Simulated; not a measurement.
# Where V_F (site 1) puts its levels in the gap of SnF4 (I4/mmm)

Charge states of V_F (site 1) in SnF4 (I4/mmm), set against the band edges. Model: a cell of 40 host atoms with 1 F taken out.

Method: place-levels on PBE0 form with 0.391 exact exchange runs: charge-transition levels and formation energies with image-charge correction and potential alignment at the atomic sites.

**1. Starting point**

The cell holds 39 atoms: 8 Sn and 31 F. Cell: a = 9.486 Å, b = 9.486 Å, c = 9.486 Å, α = 129.6°, β = 129.6°, γ = 74.1°. It derives from SnF4 (space group I4/mmm). Nearest the centre at fractional (0.376, 0.376, 0.500): Sn35 at 1.88 Å, F12 at 2.76 Å, F37 at 2.76 Å, F23 at 2.76 Å, F38 at 2.76 Å, F28 at 2.78 Å, F17 at 2.78 Å, F4 at 2.78 Å.

Coordinates:

```xyz
39
Lattice="-4.0413 4.0413 7.5705 4.0413 -4.0413 7.5705 4.0413 4.0413 -7.5705" Properties=species:S:1:pos:R:3 pbc="T T T"
Sn    0.0000    0.0000    0.0000
F     0.0000    0.0000    5.6882
F     0.0000    2.0207    0.0000
F     2.0207    0.0000    0.0000
F     0.0000    0.0000    1.8823
Sn    2.0207    2.0207   -3.7853
F     2.0207    4.0413   -3.7853
F     4.0413    2.0207   -3.7853
F     2.0207    2.0207   -1.9029
Sn    2.0207   -2.0207    3.7853
F     2.0207   -2.0207    9.4735
F     2.0207    0.0000    3.7853
F     4.0413   -2.0207    3.7853
F     2.0207   -2.0207    5.6676
Sn    4.0413    0.0000    0.0000
F     4.0413    0.0000    5.6882
F     4.0413    2.0207    0.0000
F     6.0620    0.0000    0.0000
F     4.0413    0.0000    1.8823
Sn   -2.0207    2.0207    3.7853
F    -2.0207    2.0207    9.4735
F    -2.0207    4.0413    3.7853
F     0.0000    2.0207    3.7853
F    -2.0207    2.0207    5.6676
Sn    0.0000    4.0413    0.0000
F     0.0000    4.0413    5.6882
F     0.0000    6.0620    0.0000
F     2.0207    4.0413    0.0000
F     0.0000    4.0413    1.8823
Sn    0.0000    0.0000    7.5705
F     0.0000    0.0000   13.2587
F     0.0000    2.0207    7.5705
F     2.0207    0.0000    7.5705
F     0.0000    0.0000    9.4529
Sn    2.0207    2.0207    3.7853
F     2.0207    2.0207    9.4735
F     2.0207    4.0413    3.7853
F     4.0413    2.0207    3.7853
F     2.0207    2.0207    5.6676
```

Screening for the image-charge correction: ε∞ = 2.56, ε0 = (12.48, 12.48, 4.33), from a response run on this crystal (DFPT, PBEsol) at that run's own cell.

The cell's shortest repeat is 8.1 Å.

**2. Charge states**

A transition level is the Fermi level at which two charge states cost the same, so each charge needs its own total energy.

The cell holds 1 electron more than the neutral one, with a uniform background that keeps it neutral on the whole.

One state's input; the others differ in charge, spin, start and seed, and in occupations where the table says so.

Contents of qm1.ideal/input.yaml:

```yaml
crystal:
  lattice:
    - [-2.02066583, 2.02066583, 3.78527086]
    - [2.02066583, -2.02066583, 3.78527086]
    - [2.02066583, 2.02066583, -3.78527086]
  atoms:
    - { symbol: Sn, position: [0.0, 0.0, 0.0] }
    - { symbol: F, position: [0.75136, 0.75136, 0.0] }
    - { symbol: F, position: [0.5, 0.0, 0.5] }
    - { symbol: F, position: [0.0, 0.5, 0.5] }
    - { symbol: F, position: [0.24864, 0.24864, 0.0] }
  supercell: [2, 2, 2]
  defects: [{ vacancy: 6 }]
total_charge: -1
basis:
  ecutwfc: 420
  xc_grid: 2
hamiltonian:
  xc: lda
kpoints:
  mp_grid: { grid: [1, 1, 1] }
scf:
  occupations: { method: fermi_dirac, width: 0.01 }
  max_iter: 60
output:
  forces: true
  charged_corrections:
    epsilon: 2.56
    static_epsilon: [12.48, 12.48, 4.33]
    defect_position: [0.37568, 0.37568, 0.5]
  eigenvalues: true
checkpoint:
  write: "../qm1.ideal.run"
  compress: false
  write_wavefunctions: false
  write_every: 100000
```

The run is started by

```
dft run input.yaml --threads 4 --pin off --max-ram 9420MiB --backend cpu --events-out ev --progress --plain --runs-dir out
```

Exact exchange opens the gap and lessens the self-interaction that spreads bound carriers; this run is a single point, since a relaxation would cost many times more.

The run of this state that the levels use, under PBE0 form with 0.391 exact exchange:

Contents of qm1.hyb/input.yaml:

```yaml
crystal:
  checkpoint: "../qm1.relax.run"
  host: checkpoint
total_charge: -1
basis:
  ecutwfc: 420
  xc_grid: 2
hamiltonian:
  xc: { preset: pbe0, exx: 0.391 }
kpoints:
  mp_grid: { grid: [1, 1, 1] }
scf:
  occupations: { method: fixed }
  max_iter: 60
output:
  forces: true
  charged_corrections:
    epsilon: 2.56
    static_epsilon: [12.48, 12.48, 4.33]
    defect_position: [0.37568, 0.37568, 0.5]
  eigenvalues: true
  eigenstates: { localisation: true }
  populations: true
checkpoint:
  write: "../qm1.hyb.run"
  compress: false
  write_wavefunctions: false
  write_every: 100000
```

First single points under LDA at the zone centre alone; times on 4 threads of Arm Neoverse V2, shared host:

| charge | moment (μB) | occupations | outcome | time |
| --- | --- | --- | --- | --- |
| −1 | 0 | fermi-dirac | converged | 3.2 s |
| 0 | 1 | fermi-dirac | converged | 5.4 s |

Relaxations under LDA at the zone centre alone; times on 4 threads of Arm Neoverse V2, shared host:

| charge | moment (μB) | occupations | outcome | steps | largest displacement against the far atoms (Å) | time |
| --- | --- | --- | --- | --- | --- | --- |
| −1 | 0 | fixed | converged | 5 | 0.18 | 9 s |
| 0 | 1 | fixed | converged | 6 | 0.51 | 21 s |

Single points under PBE0 form with 0.391 exact exchange at the zone centre alone; times on 4 threads of Arm Neoverse V2, shared host:

| charge | moment (μB) | occupations | outcome | time |
| --- | --- | --- | --- | --- |
| −1 | 0 | fixed | converged | 48 s |
| 0 | 1 | fixed | converged | 1.9 min |

Distances (Å) from the ideal centre to the nearest atoms after relaxation with LDA:

| charge | moment (μB) | 1. | 2. | 3. | 4. | 5. | 6. |
| --- | --- | --- | --- | --- | --- | --- | --- |
| −1 | 0 | Sn 2.01 | F 2.70 | F 2.73 | F 2.73 | F 2.74 | F 2.74 |
| 0 | 1 | Sn 2.36 | F 2.69 | F 2.70 | F 2.71 | F 2.72 | F 2.74 |

**3. place-levels, LDA, the zone centre alone**

Contents of levels.ideal.yaml:

```yaml
host:
  run: host.ideal.run
states: [qm1.ideal.run, q0_M1.ideal.run]
chemical_potentials:
  F:
    energy: -790.693682
    dataset: <sha256 of the dataset>
```

The run is started by

```
dft place-levels levels.ideal.yaml -- --threads 4 --pin off --max-ram 9420MiB
```

Numbers of over 12 decimals in the logs are rounded to 6 here.

The log of the run:

```text
(0/-1) 3.285 eV above the valence edge, 0.043 eV under the conduction edge
formation energy of charge 0: +3.732 eV with the Fermi level at the valence edge
formation energy of charge -1: +7.017 eV with the Fermi level at the valence edge
  edges by lda, gap 3.328 eV; the host is sampled to repeats of 8.08 Å
[... the lines on each state left out ...]
```

Elapsed: 0.06 s, on 4 threads of Arm Neoverse V2, shared host.

Under LDA the gap is 3.33 eV, (0/−1) 3.28 eV.

**4. Levels against the band edges, LDA, the zone centre alone**

levels.relax.yaml is levels.ideal.yaml with these lines changed:

```diff
-  run: host.ideal.run
-states: [qm1.ideal.run, q0_M1.ideal.run]
+  run: host.relax.run
+states: [qm1.relax.run, q0_M1.relax.run]
```

The run is started by

```
dft place-levels levels.relax.yaml -- --threads 4 --pin off --max-ram 9420MiB
```

The log of the run:

```text
(0/-1) 2.732 eV above the valence edge, 0.595 eV under the conduction edge
formation energy of charge 0: +3.424 eV with the Fermi level at the valence edge
formation energy of charge -1: +6.156 eV with the Fermi level at the valence edge
  edges by lda, gap 3.327 eV; the host is sampled to repeats of 8.08 Å
[... the lines on each state left out ...]
```

The job ended after 0.06 s (4 threads of Arm Neoverse V2, shared host).

Under LDA the gap is 3.33 eV, (0/−1) 2.73 eV.

**5. Placing the levels, LDA, one point at (¼, ¼, ¼)**

The energy is taken again at one point at (¼, ¼, ¼), on the same structure.

qm1.quarter/input.yaml, as its differences from qm1.hyb/input.yaml of step 2:

```diff
@@ -8,5 +8,5 @@
 hamiltonian:
-  xc: { preset: pbe0, exx: 0.391 }
+  xc: lda
 kpoints:
-  mp_grid: { grid: [1, 1, 1] }
+  mp_grid: { grid: [1, 1, 1], shift: [0.25, 0.25, 0.25] }
 scf:
@@ -24,3 +24,3 @@
 checkpoint:
-  write: "../qm1.hyb.run"
+  write: "../qm1.quarter.run"
   compress: false
```

Elapsed: 7.2 s, on 4 threads; peak memory 0.82 GiB.

levels.quarter.yaml is levels.relax.yaml with these lines changed:

```diff
-  run: host.relax.run
-states: [qm1.relax.run, q0_M1.relax.run]
+  run: host.quarter.run
+states: [qm1.quarter.run, q0_M1.quarter.run]
+geometry_from:
+  qm1.quarter.run: qm1.relax.run
+  q0_M1.quarter.run: q0_M1.relax.run
+  host.quarter.run: host.relax.run
```

The run is started by

```
dft place-levels levels.quarter.yaml -- --threads 4 --pin off --max-ram 9420MiB
```

The log of the run:

```text
(0/-1) 3.354 eV above the valence edge (+3.866 eV without the band-filling correction), 0.000 eV under the conduction edge
formation energy of charge 0: +4.293 eV with the Fermi level at the valence edge
formation energy of charge -1: +7.647 eV with the Fermi level at the valence edge
  edges by lda, gap 3.354 eV; the host is sampled to repeats of 11.43 Å
[... the lines on each state left out ...]
```

Elapsed: 0.11 s, on 4 threads of Arm Neoverse V2, shared host.

Under LDA the gap is 3.35 eV, (0/−1) 3.35 (with band filling) eV; the stage before (LDA, at other k-points) gave a gap of 3.33 eV and levels within 0.62 eV of these.

**6. place-levels, LDA, a 2×2×2 shifted mesh**

The energy is taken again at a 2×2×2 shifted mesh, on the same structure.

Contents of qm1.mesh/input.yaml:

```yaml
crystal:
  checkpoint: "../qm1.relax.run"
  host: checkpoint
total_charge: -1
basis:
  ecutwfc: 420
  xc_grid: 2
hamiltonian:
  xc: lda
kpoints:
  mp_grid: { grid: [2, 2, 2], shift: [0.5, 0.5, 0.5] }
scf:
  occupations: { method: fixed }
  max_iter: 60
output:
  forces: true
  charged_corrections:
    epsilon: 2.56
    static_epsilon: [12.48, 12.48, 4.33]
    defect_position: [0.37568, 0.37568, 0.5]
  eigenvalues: true
checkpoint:
  write: "../qm1.mesh.run"
  compress: false
  write_wavefunctions: false
  write_every: 100000
```

Run time: 20 s. Hardware: 4 threads; peak memory 2 GiB; 79 s of CPU time.

Contents of levels.mesh.yaml:

```yaml
host:
  run: host.mesh.run
states: [qm1.mesh.run, q0_M1.mesh.run]
geometry_from:
  qm1.mesh.run: qm1.relax.run
  q0_M1.mesh.run: q0_M1.relax.run
  host.mesh.run: host.relax.run
chemical_potentials:
  F:
    energy: -790.693682
    dataset: <sha256 of the dataset>
```

The run is started by

```
dft place-levels levels.mesh.yaml -- --threads 4 --pin off --max-ram 9420MiB
```

The log of the run:

```text
(0/-1) 3.298 eV above the valence edge, 0.045 eV under the conduction edge
formation energy of charge 0: +3.957 eV with the Fermi level at the valence edge
formation energy of charge -1: +7.254 eV with the Fermi level at the valence edge
  edges by lda, gap 3.343 eV; the host is sampled to repeats of 16.17 Å
[... the lines on each state left out ...]
```

Run time: 0.11 s. Hardware: 4 threads.

Under LDA the gap is 3.34 eV, (0/−1) 3.30 eV; the stage before (LDA, at other k-points) gave a gap of 3.35 eV and levels within 0.06 eV of these.

**7. Placing the levels, LDA, a 2×2×2 Γ-centred mesh**

The energy is taken again at a 2×2×2 Γ-centred mesh, on the same structure.

qm1.mesh0/input.yaml, as its differences from qm1.mesh/input.yaml of step 6:

```diff
@@ -10,3 +10,3 @@
 kpoints:
-  mp_grid: { grid: [2, 2, 2], shift: [0.5, 0.5, 0.5] }
+  mp_grid: { grid: [2, 2, 2] }
 scf:
@@ -22,3 +22,3 @@
 checkpoint:
-  write: "../qm1.mesh.run"
+  write: "../qm1.mesh0.run"
   compress: false
```

Run time: 17 s. Hardware: 4 threads; peak memory 2.2 GiB.

Contents of levels.mesh0.yaml:

```yaml
host:
  run: host.mesh0.run
states: [qm1.mesh0.run, q0_M1.mesh0.run]
geometry_from:
  qm1.mesh0.run: qm1.relax.run
  q0_M1.mesh0.run: q0_M1.relax.run
  host.mesh0.run: host.relax.run
chemical_potentials:
  F:
    energy: -790.693682
    dataset: <sha256 of the dataset>
```

The run is started by

```
dft place-levels levels.mesh0.yaml -- --threads 4 --pin off --max-ram 9420MiB
```

The log of the run:

```text
(0/-1) 3.314 eV above the valence edge, 0.028 eV under the conduction edge
formation energy of charge 0: +3.962 eV with the Fermi level at the valence edge
formation energy of charge -1: +7.277 eV with the Fermi level at the valence edge
  edges by lda, gap 3.343 eV; the host is sampled to repeats of 16.17 Å
[... the lines on each state left out ...]
```

Wall time 0.11 s (4 threads).

Under LDA the gap is 3.34 eV, (0/−1) 3.31 eV; the stage before (LDA, at other k-points) gave a gap of 3.34 eV and levels within 0.02 eV of these.

**8. place-levels, PBE0 form with 0.391 exact exchange**

A charged cell interacts with its images and the background, and its potential has another zero than the host's. place-levels removes the first by a point-charge model, screened by the static dielectric constant since the ions have relaxed around the charge, and the second by comparing potentials at atoms far from the defect.

The host is a run of the defect-free crystal in the same cutoffs, grids and k-points, so that basis and sampling errors cancel in part in the differences. The host is run in a cell of 5 atoms on a matching mesh. Its band edges are searched through the zone by a band path, so the gap is smaller than, or equal to, that on the mesh.

Contents of levels.hyb.yaml:

```yaml
host:
  run: host.hyb.run
states: [qm1.hyb.run, q0_M1.hyb.run]
geometry_from:
  qm1.hyb.run: qm1.relax.run
  q0_M1.hyb.run: q0_M1.relax.run
  host.hyb.run: host.relax.run
```

The run is started by

```
dft place-levels levels.hyb.yaml -- --threads 4 --pin off --max-ram 9420MiB
```

The log of the run:

```text
(0/-1) 6.398 eV above the valence edge, 1.914 eV under the conduction edge
  edges by {"exchange":"pbe","correlation":"pbe","exx":{"coeff":0.391,"omega":null}}, gap 8.312 eV; the host is sampled to repeats of 8.08 Å
  the defect's cells are sampled to repeats of 8.08 Å, like sampling
  charge 0: +0.000 eV for its dipole among its images, +0.000 omitted
  charge -1: -73290.8516 eV with its correction of +0.272 eV, at epsilon [12.48, 12.48, 4.33], aligned at sites: -0.0007 eV, mean over 20 atomic sites at or beyond 4.04 Å from the defect at [0.3757, 0.3757, 0.5000], with +0.000000 for the charge's moments and [...]
  of the host: (host) hybrid's levels can ripple along a path where its exchange mesh is coarse, and an extremum then takes the crest, of which none of its warnings tells: converge the edges in the exchange mesh (kpoints.mp_grid)
  of states[1] (q0_M1.hyb.run): its only k-point is the zone centre, where a defect's energies can be off by tenths of an eV or more: see "From the zone centre to a mesh" in the quickstart; [...]
  of states[0] (qm1.hyb.run): how wide its charge is, is not read beside other atoms or cores, and a band state would take no correction. [...]
```

Elapsed: 0.12 s, on 4 threads.

Under PBE0 form with 0.391 exact exchange the gap is 8.31 eV, (0/−1) 6.40 eV; the stage before (LDA, at other k-points) gave a gap of 3.34 eV and levels within 3.08 eV of these.

Levels between the charges placed, in eV above the valence top:

|  | gap (eV) | (0/−1) |
| --- | --- | --- |
| PBE0 form with 0.391 exact exchange | 8.31 | 6.40 |

Corrections by state:

| charge | moment (μB) | image terms and alignment (eV) | band filling (eV) | ε used | over the lowest of its charge, as the program ranks them, band filling apart (eV) |
| --- | --- | --- | --- | --- | --- |
| 0 | 1.0 | 0.000 | - | - | 0.000 |
| −1 | 0.0 | 0.272 | - | principal values (4.33, 12.48, 12.48) | 0.000 |

From the program's caveats on the states, each cut to its opening words:

- charge 0 (1 μB), −1: its only k-point is the zone centre, where a defect's energies can be off by tenths of an eV or more
- charge 0 (1 μB): its alignment with the host at atomic sites is doubtful: the mean over the far sites moves by -0.0747 eV from their farther parts to their nearer, more than [...]
- charge 0 (1 μB): its sublattices stand up to 0.0093 Å off the host's, which by the two runs' forces adds about +0.03 eV to its energy against the host's, and moves the band [...]
- charge 0 (1 μB), −1: flagged: gap may close across zone
- charge 0 (1 μB): flagged: stability check not made
- charge −1: how wide its charge is, is not read beside other atoms or cores, and a band state would take no correction
- charge −1: its alignment with the host at atomic sites is doubtful: the mean over the far sites moves by +0.0619 eV from their farther parts to their nearer, more than [...]
- charge −1: the host's ions (past the first shell or, of a walk that freed a part, those that it held) aren't shown at rest: they stand up to 0.186 Å off their sites, 1.02 [...]
- charge −1: its sublattices stand up to 0.0161 Å off the host's, which by the two runs' forces adds about +0.08 eV to its energy against the host's, and moves the band [...]
- charge −1: its displacements don't fall off away from the defect: farther atoms stand 0.048 Å off the host's places

**9. What a wrong or other choice does**

The levels are placed again with one choice changed, to see how much they rest on it.

levels.hyb.try.yaml is levels.hyb.yaml with these lines changed:

```diff
+epsilon: 500.0
+static_epsilon: 500.0
```

The run is started by

```
dft place-levels levels.hyb.try.yaml -- --threads 4 --pin off --max-ram 9420MiB
```

The log of the run:

```text
(0/-1) 6.223 eV above the valence edge, 2.088 eV under the conduction edge
[...]
[... the lines on each state left out ...]
```

Wall time 0.11 s (4 threads of Arm Neoverse V2, shared host).

The change: a very large dielectric constant, which removes the point-charge term and changes the alignment.

Levels in eV above the valence top; the changed ones are not the defect's:

|  | gap (eV) | (0/−1) |
| --- | --- | --- |
| changed | 8.31 | 6.22 |
| as set up | 8.31 | 6.40 |

The largest shift is 0.17 eV.

**10. Cost and result**

Levels between neighbouring charges, in eV above each run's own valence top:

|  | gap (eV) | (0/−1) | CPU time a state at this stage (restarts are quicker than cold starts) |
| --- | --- | --- | --- |
| LDA on ideal sites, zone centre alone | 3.33 | 3.28 | 15 s |
| LDA, zone centre alone (relaxations) | 3.33 | 2.73 | 56 s |
| LDA, (¼, ¼, ¼) | 3.35 | 3.35 | 47 s |
| LDA, 2×2×2 shifted mesh | 3.34 | 3.30 | 2.2 min |
| LDA, 2×2×2 Γ-centred mesh | 3.34 | 3.31 | 1.9 min |
| PBE0 form with 0.391 exact exchange on LDA structures, zone centre alone | 8.31 | 6.40 | 5.1 min |

**11. Results**

| Item | Value |
| --- | --- |
| gap of the host | 8.31 eV (PBE0 form with 0.391 exact exchange) |
| level (0/minus 1) | 6.40 eV above the valence top |
| lowest of the charges placed, just above the valence top (0.02 eV) | 0 |
| lowest of the charges placed, just below the conduction bottom (0.02 eV) | −1 |

What this shows: Of the charges placed (−1 and 0), the lowest changes at 6.40 eV (0/−1) above the valence top, in a gap of 8.31 eV. Charges above 0 and below −1 were not placed, so these runs say nothing of levels that involve them. States placed: 0 at 1 μB; −1 at 0 μB. Other spin states or structures, where not listed, weren't placed. Under LDA, the change of sampling (the zone centre alone against a 2×2×2 Γ-centred mesh) moves a level by 0.58 eV, which is the scale of doubt on levels at the coarser sampling. Under LDA, the change of sampling (the zone centre alone against a 2×2×2 shifted mesh) moves a level by 0.57 eV, which is the scale of doubt on levels at the coarser sampling. Under LDA, relaxing the atoms moves (0/−1) by 0.55 eV from the ideal sites, at the same k-points; the correction is screened differently in the two, so this shift holds that change as well. The program doubts the alignment of potentials for at least one state, a sign that the cell is small. Keep in mind: sampling at the zone centre alone can move energies of charged and open-shell states by tenths of an eV or more in cells of this size; the images are only 8.1 Å apart; spin–orbit coupling, which can matter with heavy atoms, is left out; the structures are those of LDA; force components of up to 1.07 eV/Å remain in a run at the final settings.

[Logs are printed without paths, hosts, clocks, repeated set-up lines and the standing remarks that a program may print on its own settings, such as how far it seeks lower states.]

[Hosts, paths, dates, database ids (printed as entryN), source tags and the programs' standing remarks are cut or masked in the printed files.]

[Where a table of states has a column of steps, it counts the stored structures, which are thinned; the runs took as many ionic steps or more.]

[A defect's name tells the site on which it was built; relaxed atoms can leave that site.]

[For some hosts the program warned that the k-mesh of the response run may be too coarse for force constants and the static dielectric constant; such warnings are not shown here.]
